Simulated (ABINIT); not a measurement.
## A GW chain in ABINIT: MoSe2 (P6_3/mmc)

Wanted: ground state, empty states, screening and self-energy for MoSe2 (P6_3/mmc).

Method: PBE and many-body steps on it, plane waves, in ABINIT 10.8.3.

The database entry behind the starting cell has ideal inner coordinates that were not refined, so it need not match the best structure at ambient conditions.

## (1) The structure

The structure is hexagonal, space group P6_3/mmc (No. 194). The conventional cell has a = 3.288 Å, b = 3.288 Å, c = 12.900 Å, α = 90.00°, β = 90.00°, γ = 120.00°. Nearest to Mo lie 6 Se at 2.49 Å. Nearest to Se lie 3 Mo at 2.49 Å. Farther neighbours and most contacts between anions are not listed.

The cell and positions come from the Crystallography Open Database and are kept as given unless a step says otherwise.

## (2) Ground state

This step: ABINIT 10.8.3; DFT, PBE, plane waves, norm-conserving pseudopotentials.

The ground-state density comes first.

Contents of run.abi:

```
acell 3*1.0 Angstrom
rprim 
  3.287999999975 0.000000000006 0.000000000000
  -1.643999999993 2.847491527619 0.000000000000
  0.000000000000 0.000000000000 12.900000000000
ntypat 2
znucl 42 34
natom 6
typat 1 1 2 2 2 2
xred 
  0.333333333333 0.666666666667 0.250000000000
  0.666666666667 0.333333333333 0.750000000000
  0.333333333333 0.666666666667 0.625000000000
  0.666666666667 0.333333333333 0.125000000000
  0.333333333333 0.666666666667 0.875000000000
  0.666666666667 0.333333333333 0.375000000000
pp_dirpath "pseudos"
pseudos "Mo.upf, Se.upf"
ecut 48
ngkpt 6 6 2
nshiftk 1
shiftk 0 0 0
kptopt 1
chksymbreak 0
nband 69
occopt 1
tolvrs 1e-08
nstep 60
prtwf 0
optforces 0
optstress 0
indata_prefix "in"
outdata_prefix "out"
tmpdata_prefix "tmp"
```

Started as:

```console
OMP_NUM_THREADS=1 mpirun -n 4 abinit run.abi > log
```

Numbers of over 12 decimals in the logs are rounded to 6 here.

Output:

```text
.Version 10.8.3 of ABINIT. v10.8.2 released Aug 2026.

 Symmetries : space group P6_3/m m c (#194); Bravais hP (primitive hexag.)
================================================================================
 Values of the parameters that define the memory need of the present run
     intxc =       0    ionmov =       0      iscf =       7    lmnmax =       6
     lnmax =       6     mgfft =     160  mpssoang =       3    mqgrid =    7603
     natom =       6  nloc_mem =       1    nspden =       1   nspinor =       1
    nsppol =       1      nsym =      24    n1xccc =    2501    ntypat =       2
    occopt =       1   xclevel =       2
-    mband =          69        mffmem =           1         mkmem =           4
       mpw =       12975          nfft =      256000          nkpt =          14
================================================================================
  Rough estimation (10% accuracy) of disk space for files :
================================================================================

--------------------------------------------------------------------------------
------------- Echo of variables that govern the present computation ------------
--------------------------------------------------------------------------------
 -outvars: echo values of preprocessed input variables --------
            acell      1.8897261259E+00  1.8897261259E+00  1.8897261259E+00 Bohr

      chksymbreak           0
             ecut      4.80000000E+01 Hartree
-          fftalg         312

              ixc     -101130
              kpt      0.00000000E+00  0.00000000E+00  0.00000000E+00
                       1.66666667E-01  0.00000000E+00  0.00000000E+00
                       3.33333333E-01  0.00000000E+00  0.00000000E+00
                       5.00000000E-01  0.00000000E+00  0.00000000E+00
                       1.66666667E-01  1.66666667E-01  0.00000000E+00
                       3.33333333E-01  1.66666667E-01  0.00000000E+00
                       3.33333333E-01  3.33333333E-01  0.00000000E+00
                       0.00000000E+00  0.00000000E+00  5.00000000E-01
                       1.66666667E-01  0.00000000E+00  5.00000000E-01
                       3.33333333E-01  0.00000000E+00  5.00000000E-01
                       5.00000000E-01  0.00000000E+00  5.00000000E-01
[...]
kptrlatt        6    0    0      0    6    0      0    0    2
          kptrlen      3.72805170E+01
P           mkmem           4
            natom           6
            nband          69
            ngfft          40      40     160
             nkpt          14
            nstep          60
             nsym          24
           ntypat           2
              occ      2.000000  2.000000  2.000000  2.000000  2.000000  2.000000
                       2.000000  2.000000  2.000000  2.000000  2.000000  2.000000
                       2.000000  2.000000  2.000000  2.000000  2.000000  2.000000
                       2.000000  2.000000  2.000000  2.000000  2.000000  2.000000
                       2.000000  2.000000  2.000000  2.000000  2.000000  2.000000
                       2.000000  2.000000  2.000000  2.000000  2.000000  2.000000
                       2.000000  2.000000  2.000000  2.000000  2.000000  2.000000
                       2.000000  2.000000  2.000000  2.000000  2.000000  2.000000
                       2.000000  2.000000  2.000000  2.000000  2.000000  2.000000
                       2.000000  2.000000  2.000000  2.000000  2.000000  2.000000
                       2.000000  2.000000  0.000000  0.000000  0.000000  0.000000
[...]
optforces           0
        optstress           0
            prtwf           0
            rprim      3.2880000000E+00  6.0000000000E-12  0.0000000000E+00
[...]
spgroup         194

           tolvrs      1.00000000E-08

             xred      3.3333333333E-01  6.6666666667E-01  2.5000000000E-01
[...]
znucl       42.00000   34.00000

================================================================================

 chkinp: Checking input parameters for consistency.

================================================================================
== DATASET  1 ==================================================================
-   mpi_nproc: 4, omp_nthreads: 1 (-1 if OMP is not activated)

--- !DatasetInfo
iteration_state: {dtset: 1, }
dimensions: {natom: 6, nkpt: 14, mband: 69, nsppol: 1, nspinor: 1, nspden: 1, mpw: 12975, }
cutoff_energies: {ecut:  48.0, pawecutdg:  -1.0, }
electrons: {nelect:   1.24000000E+02, charge:   0.00000000E+00, occopt:   1.00000000E+00, tsmear:   1.00000000E-02, }

 Real(R)+Recip(G) space primitive vectors, cartesian coordinates (Bohr,Bohr^-1):
 R(1)=  6.2134195  0.0000000  0.0000000  G(1)=  0.1609420  0.0929199  0.0000000
 R(2)= -3.1067098  5.3809791  0.0000000  G(2)=  0.0000000  0.1858398  0.0000000
 R(3)=  0.0000000  0.0000000 24.3774670  G(3)=  0.0000000  0.0000000  0.0410215
 Unit cell volume ucvol=  8.1504307E+02 bohr^3
 Angles (23,13,12)=  9.00000000E+01  9.00000000E+01  1.20000000E+02 degrees

 getcut: wavevector=  0.0000  0.0000  0.0000  ngfft=  40  40 160
         ecut(hartree)=     48.000   => boxcut(ratio)=   2.06416

--- Pseudopotential description ------------------------------------------------
[...]
pspatm: atomic psp has been read  and splines computed

- Se Generated using ONCVPSP code by D. R. Hamann
- 34.00000  24.00000  171031                  znucl, zion, pspdat
12 -101130 2 -1 1214                          pspcod,pspxc,lmax,lloc,mmax
     nproj     2     2     2
  pspatm : epsatm=   25.39064422
         --- l  ekb(1:nproj) -->
[...]
pspatm: atomic psp has been read  and splines computed

   1.65510802E+04                                ecore*ucvol(ha*bohr**3)
--------------------------------------------------------------------------------

_setup2: Arith. and geom. avg. npw (full set) are   12945.375   12945.360

================================================================================

--- !BeginCycle
iteration_state: {dtset: 1, }
solver: {iscf: 7, nstep: 60, nline: 4, wfoptalg: 0, }
tolerances: {tolvrs: 1.00E-08, }

     iter   Etot(hartree)      deltaE(h)  residm     vres2
 ETOT  1  -1486.8635620412    -1.487E+03 1.822E+00 2.025E+03
 ETOT  2  -1493.2936455884    -6.430E+00 5.524E-02 9.342E+03
 ETOT  3  -1493.7299686256    -4.363E-01 6.495E-02 1.810E+02
 ETOT  4  -1493.7381796920    -8.211E-03 3.814E-03 1.705E+02
 ETOT  5  -1493.7440826639    -5.903E-03 1.907E-03 2.905E+01
 ETOT  6  -1493.7464029326    -2.320E-03 2.011E-03 5.223E+00
 ETOT  7  -1493.7466431633    -2.402E-04 8.863E-04 1.761E-02
 ETOT  8  -1493.7466446435    -1.480E-06 1.385E-03 5.955E-03
 ETOT  9  -1493.7466449294    -2.859E-07 6.508E-04 6.905E-04
 ETOT 10  -1493.7466450125    -8.313E-08 8.739E-04 2.458E-06
 ETOT 11  -1493.7466450130    -4.609E-10 4.130E-04 8.419E-07
 ETOT 12  -1493.7466450130    -2.547E-11 5.445E-04 2.504E-08
 ETOT 13  -1493.7466450129     7.140E-11 2.677E-04 8.336E-10

 At SCF step   13       vres2   =  8.34E-10 < tolvrs=  1.00E-08 =>converged.

--- !ResultsGS
iteration_state: {dtset: 1, }
comment   : Summary of ground state results
lattice_vectors:
- [  6.2134195,   0.0000000,   0.0000000, ]
- [ -3.1067098,   5.3809791,   0.0000000, ]
- [  0.0000000,   0.0000000,  24.3774670, ]
lattice_lengths: [   6.21342,    6.21342,   24.37747, ]
lattice_angles: [ 90.000,  90.000, 120.000, ] # degrees, (23, 13, 12)
lattice_volume:   8.1504307E+02
convergence: {deltae:  7.140E-11, res2:  8.336E-10, residm:  2.677E-04, diffor:  0.000E+00, }
etotal    :  -1.49374665E+03
entropy   :   0.00000000E+00
fermie    :   3.39518890E-01
cartesian_stress_tensor: null
pressure_GPa: null
xred      :
- [  3.3333E-01,   6.6667E-01,   2.5000E-01, Mo]
- [  6.6667E-01,   3.3333E-01,   7.5000E-01, Mo]
- [  3.3333E-01,   6.6667E-01,   6.2500E-01, Se]
- [  6.6667E-01,   3.3333E-01,   1.2500E-01, Se]
- [  3.3333E-01,   6.6667E-01,   8.7500E-01, Se]
- [  6.6667E-01,   3.3333E-01,   3.7500E-01, Se]
cartesian_forces: null
force_length_stats: {min: null, max: null, mean: null, }

 Integrated electronic density in atomic spheres:
 ------------------------------------------------
 Atom  Sphere_radius  Integrated_density
[...]
================================================================================

 ----iterations are completed or convergence reached----

 Mean square residual over all n,k,spin=   72.220E-08; max=  26.775E-05
 reduced coordinates (array xred) for    6 atoms
[...]
0.666666666667      0.333333333333      0.750000000000
       0.333333333333      0.666666666667      0.625000000000
       0.666666666667      0.333333333333      0.125000000000
       0.333333333333      0.666666666667      0.875000000000
       0.666666666667      0.333333333333      0.375000000000
 rms dE/dt=  0.0000E+00; max dE/dt=  0.0000E+00; dE/dt below (all hartree)
    1       0.000000000000      0.000000000000      0.000000000000
    2       0.000000000000      0.000000000000      0.000000000000
    3       0.000000000000      0.000000000000      0.000000000000
    4       0.000000000000      0.000000000000      0.000000000000
    5       0.000000000000      0.000000000000      0.000000000000
    6       0.000000000000      0.000000000000      0.000000000000

 cartesian coordinates (angstrom) at end:
    1     -3.67e-12     1.898328     3.225000
    2      1.644000     0.949164     9.675000
    3     -3.67e-12     1.898328     8.062500
    4      1.644000     0.949164     1.612500
    5     -3.67e-12     1.898328    11.287500
    6      1.644000     0.949164     4.837500
 length scales=  1.889726125908  1.889726125908  1.889726125908 bohr
              =  1.000000000000  1.000000000000  1.000000000000 angstroms
 prteigrs : about to open file out_EIG
 Fermi (or HOMO) energy (hartree) =   0.33952   Average Vxc (hartree)=  -0.41331
 Eigenvalues (hartree) for nkpt=  14  k points:
 kpt#   1, nband= 69, wtk=  0.01389, kpt=  0.0000  0.0000  0.0000 (reduced coord)
  -7.31439   -7.31439   -7.31439   -7.31439   -5.09091   -5.09091   -5.09091   -5.09091
  -5.09091   -5.09091   -5.09091   -5.09091   -5.08888   -5.08887   -5.08887   -5.08887
  -1.91317   -1.91317   -1.42314   -1.42314   -1.42314   -1.42314   -1.42312   -1.42312
  -1.42312   -1.42312   -1.42140   -1.42140   -1.42139   -1.42139   -1.42135   -1.42135
  -1.42134   -1.42134   -1.42072   -1.42072   -1.42060   -1.42059   -0.96432   -0.96432
  -0.95759   -0.95759   -0.95759   -0.95759   -0.21477   -0.20622   -0.17406   -0.16041
   0.09477    0.13209    0.21805    0.23185    0.23185    0.23232    0.23232    0.27096
   0.27096    0.27239    0.27239    0.29986    0.30735    0.33952    0.42825    0.42830
   0.43012    0.43014    0.43865    0.43874    0.44508
 prteigrs : prtvol=0 or 1, do not print more k-points.

--- !EnergyTerms
iteration_state     : {dtset: 1, }
comment             : Components of total free energy in Hartree
kinetic             :  6.29877999431901E+02
hartree             :  5.82293529304812E+02
xc                  : -1.36178660288701E+02
Ewald energy        : -7.00233141296774E+02
psp_core            :  2.03070005307541E+01
local_psp           : -1.56060132758395E+03
non_local_psp       : -3.29212045110948E+02
total_energy        : -1.49374664501291E+03
total_energy_eV     : -4.06469169110846E+04
band_energy         : -2.51931609052525E+02

== END DATASET(S) ==============================================================
================================================================================

 -outvars: echo values of variables after computation  --------
           etotal     -1.4937466450E+03
            nband          69
             nkpt          14
          spgroup         194
 [... the other variables as echoed above ...]

 Calculation completed.
```

Run time: 3.6 min. Hardware: 4 MPI ranks of Arm Neoverse V1, shared host; peak memory 0.69 GiB.

Numbers from this step:

```
total energy               : -40646.9169 eV
gap                        : 0.8933 eV
k of the valence top       : 0, 0, 0
k of the conduction bottom : 0.3333, 0.3333, 0
least direct gap           : 1.376 eV
```

The gap is indirect, with the least direct gap 0.48 eV higher.

## (3) Empty states on the mesh, 3×3×1 mesh, 162 bands

The sums over transitions need many empty states on a uniform mesh; this step solves for them.

run.abi, as its differences from that of step 2:

```diff
@@ -19,3 +19,3 @@
 ecut 48
-ngkpt 6 6 2
+ngkpt 3 3 1
 nshiftk 1
@@ -24,9 +24,10 @@
 chksymbreak 0
-nband 69
-occopt 1
-tolvrs 1e-08
+iscf -2
+irdden 1
+istwfk *1
+nband 162
+nbdbuf 14
+tolwfr 1e-09
 nstep 60
-prtwf 0
-optforces 0
-optstress 0
+prtvol 0
 indata_prefix "in"
```

Started as:

```console
OMP_NUM_THREADS=1 mpirun -n 3 abinit run.abi > log
```

Output:

```text
.Version 10.8.3 of ABINIT. v10.8.2 released Aug 2026.

 Symmetries : space group P6_3/m m c (#194); Bravais hP (primitive hexag.)
[... echo of the input left out ...]
== DATASET  1 ==================================================================
-   mpi_nproc: 3, omp_nthreads: 1 (-1 if OMP is not activated)

--- !DatasetInfo
iteration_state: {dtset: 1, }
dimensions: {natom: 6, nkpt: 3, mband: 162, nsppol: 1, nspinor: 1, nspden: 1, mpw: 12966, }
cutoff_energies: {ecut:  48.0, pawecutdg:  -1.0, }
electrons: {nelect:   1.24000000E+02, charge:   0.00000000E+00, occopt:   1.00000000E+00, tsmear:   1.00000000E-02, }

 Real(R)+Recip(G) space primitive vectors, cartesian coordinates (Bohr,Bohr^-1):
 R(1)=  6.2134195  0.0000000  0.0000000  G(1)=  0.1609420  0.0929199  0.0000000
 R(2)= -3.1067098  5.3809791  0.0000000  G(2)=  0.0000000  0.1858398  0.0000000
 R(3)=  0.0000000  0.0000000 24.3774670  G(3)=  0.0000000  0.0000000  0.0410215
 Unit cell volume ucvol=  8.1504307E+02 bohr^3
 Angles (23,13,12)=  9.00000000E+01  9.00000000E+01  1.20000000E+02 degrees

 getcut: wavevector=  0.0000  0.0000  0.0000  ngfft=  40  40 160
         ecut(hartree)=     48.000   => boxcut(ratio)=   2.06416

--- Pseudopotential description ------------------------------------------------
- Mo Generated using ONCVPSP code by D. R. Hamann
- 42.00000  14.00000  171031                  znucl, zion, pspdat
12 -101130 2 -1 1640                          pspcod,pspxc,lmax,lloc,mmax
     nproj     2     2     2
  pspatm : epsatm=   15.95693798
         --- l  ekb(1:nproj) -->
             0   13.833287    1.350687
             1    8.015347    1.134034
             2    2.765699    0.969071
 pspatm: atomic psp has been read  and splines computed

- Se Generated using ONCVPSP code by D. R. Hamann
- 34.00000  24.00000  171031                  znucl, zion, pspdat
12 -101130 2 -1 1214                          pspcod,pspxc,lmax,lloc,mmax
     nproj     2     2     2
  pspatm : epsatm=   25.39064422
         --- l  ekb(1:nproj) -->
[...]
pspatm: atomic psp has been read  and splines computed

--------------------------------------------------------------------------------

================================================================================
 prteigrs : about to open file out_EIG
 Non-SCF case, kpt    1 (  0.00000  0.00000  0.00000), residuals and eigenvalues=
  6.05E-10  5.66E-10  6.08E-10  4.21E-10  1.73E-10  7.93E-10  1.43E-10  9.26E-10
  9.11E-10  8.25E-10  1.21E-10  8.81E-10  9.37E-10  7.31E-10  5.19E-10  8.01E-10
  2.75E-10  7.90E-10  8.48E-10  5.84E-10  7.63E-10  8.00E-10  6.99E-10  5.77E-10
[...]
1.95E-04  2.05E-04
 -7.3144E+00 -7.3144E+00 -7.3144E+00 -7.3144E+00 -5.0909E+00 -5.0909E+00
 -5.0909E+00 -5.0909E+00 -5.0909E+00 -5.0909E+00 -5.0909E+00 -5.0909E+00
 -5.0889E+00 -5.0889E+00 -5.0889E+00 -5.0889E+00 -1.9132E+00 -1.9132E+00
[...]
1.8480E+00  1.8560E+00  1.8680E+00  1.8680E+00  1.9021E+00  1.9093E+00
  1.9093E+00  1.9201E+00  1.9202E+00  1.9284E+00  1.9288E+00  1.9529E+00
 prteigrs : prtvol=0 or 1, do not print more k-points.

--- !ResultsGS
iteration_state: {dtset: 1, }
comment   : Summary of ground state results
lattice_vectors:
- [  6.2134195,   0.0000000,   0.0000000, ]
- [ -3.1067098,   5.3809791,   0.0000000, ]
- [  0.0000000,   0.0000000,  24.3774670, ]
lattice_lengths: [   6.21342,    6.21342,   24.37747, ]
lattice_angles: [ 90.000,  90.000, 120.000, ] # degrees, (23, 13, 12)
lattice_volume:   8.1504307E+02
convergence: {deltae:  0.000E+00, res2:  0.000E+00, residm:  9.953E-10, diffor:  0.000E+00, }
etotal    :  -1.49374665E+03
entropy   :   0.00000000E+00
fermie    :   3.39518890E-01
cartesian_stress_tensor: null
pressure_GPa: null
xred      :
- [  3.3333E-01,   6.6667E-01,   2.5000E-01, Mo]
- [  6.6667E-01,   3.3333E-01,   7.5000E-01, Mo]
- [  3.3333E-01,   6.6667E-01,   6.2500E-01, Se]
- [  6.6667E-01,   3.3333E-01,   1.2500E-01, Se]
- [  3.3333E-01,   6.6667E-01,   8.7500E-01, Se]
- [  6.6667E-01,   3.3333E-01,   3.7500E-01, Se]
cartesian_forces: null
force_length_stats: {min: null, max: null, mean: null, }

 Integrated electronic density in atomic spheres:
 ------------------------------------------------
 Atom  Sphere_radius  Integrated_density
[...]
================================================================================

 ----iterations are completed or convergence reached----

 Mean square residual over all n,k,spin=   48.524E-11; max=  99.534E-11
 reduced coordinates (array xred) for    6 atoms
[...]
0.333333333333      0.666666666667      0.875000000000
       0.666666666667      0.333333333333      0.375000000000

 cartesian coordinates (angstrom) at end:
    1     -3.67e-12     1.898328     3.225000
    2      1.644000     0.949164     9.675000
    3     -3.67e-12     1.898328     8.062500
    4      1.644000     0.949164     1.612500
    5     -3.67e-12     1.898328    11.287500
    6      1.644000     0.949164     4.837500
 length scales=  1.889726125908  1.889726125908  1.889726125908 bohr
              =  1.000000000000  1.000000000000  1.000000000000 angstroms
 prteigrs : about to open file out_EIG
 Eigenvalues (hartree) for nkpt=   3  k points:
 kpt#   1, nband=162, wtk=  0.11111, kpt=  0.0000  0.0000  0.0000 (reduced coord)
[...]
1.80977    1.83347    1.84159    1.84159    1.84470    1.84581    1.84802    1.85604
   1.86800    1.86801    1.90211    1.90927    1.90930    1.92008    1.92017    1.92835
   1.92880    1.95294
 prteigrs : prtvol=0 or 1, do not print more k-points.

== END DATASET(S) ==============================================================
================================================================================

 -outvars: echo values of variables after computation  --------
            nband         162
             nkpt           3
          spgroup         194
 [... the other variables as echoed above ...]

 Calculation completed.
```

Wall time 1.7 min (3 MPI ranks); peak memory 0.38 GiB; 5.1 min of CPU time.

Numbers from this step:

* gap: 0.8933 eV
* k of the valence top: 0, 0, 0
* k of the conduction bottom: 0.3333, 0.3333, 0
* least direct gap: 1.376 eV
* k points computed: 3
* lowest point of the top converged band, above the valence top: 36.73 eV

On this mesh the gap is 0.893 eV.

(Continued in part 2 of 2.)

[Paths, hosts, dates, memory and timing lines, banners, echoed tables and standing remarks are left out of the program output.]

[Logs are printed without paths, hosts, clocks, repeated set-up lines and the standing remarks that a program may print on its own settings, such as how far it seeks lower states.]

[Runs of the session that timed out or met a known fault of the program may be left out.]

[Hosts, paths, dates, database ids (printed as entryN), source tags and the programs' standing remarks are cut or masked in the printed files.]

[G0W0 gaps are taken among the corrected bands and points alone; a level outside them can change the order at an edge.]

[Where the unnamed code stands beside ABINIT at settings called matched, ABINIT's density can come from a denser mesh and the files from another edition; pairs whose starting gaps differed by over 0.03 eV were left out, so agreement reads better than it is.]
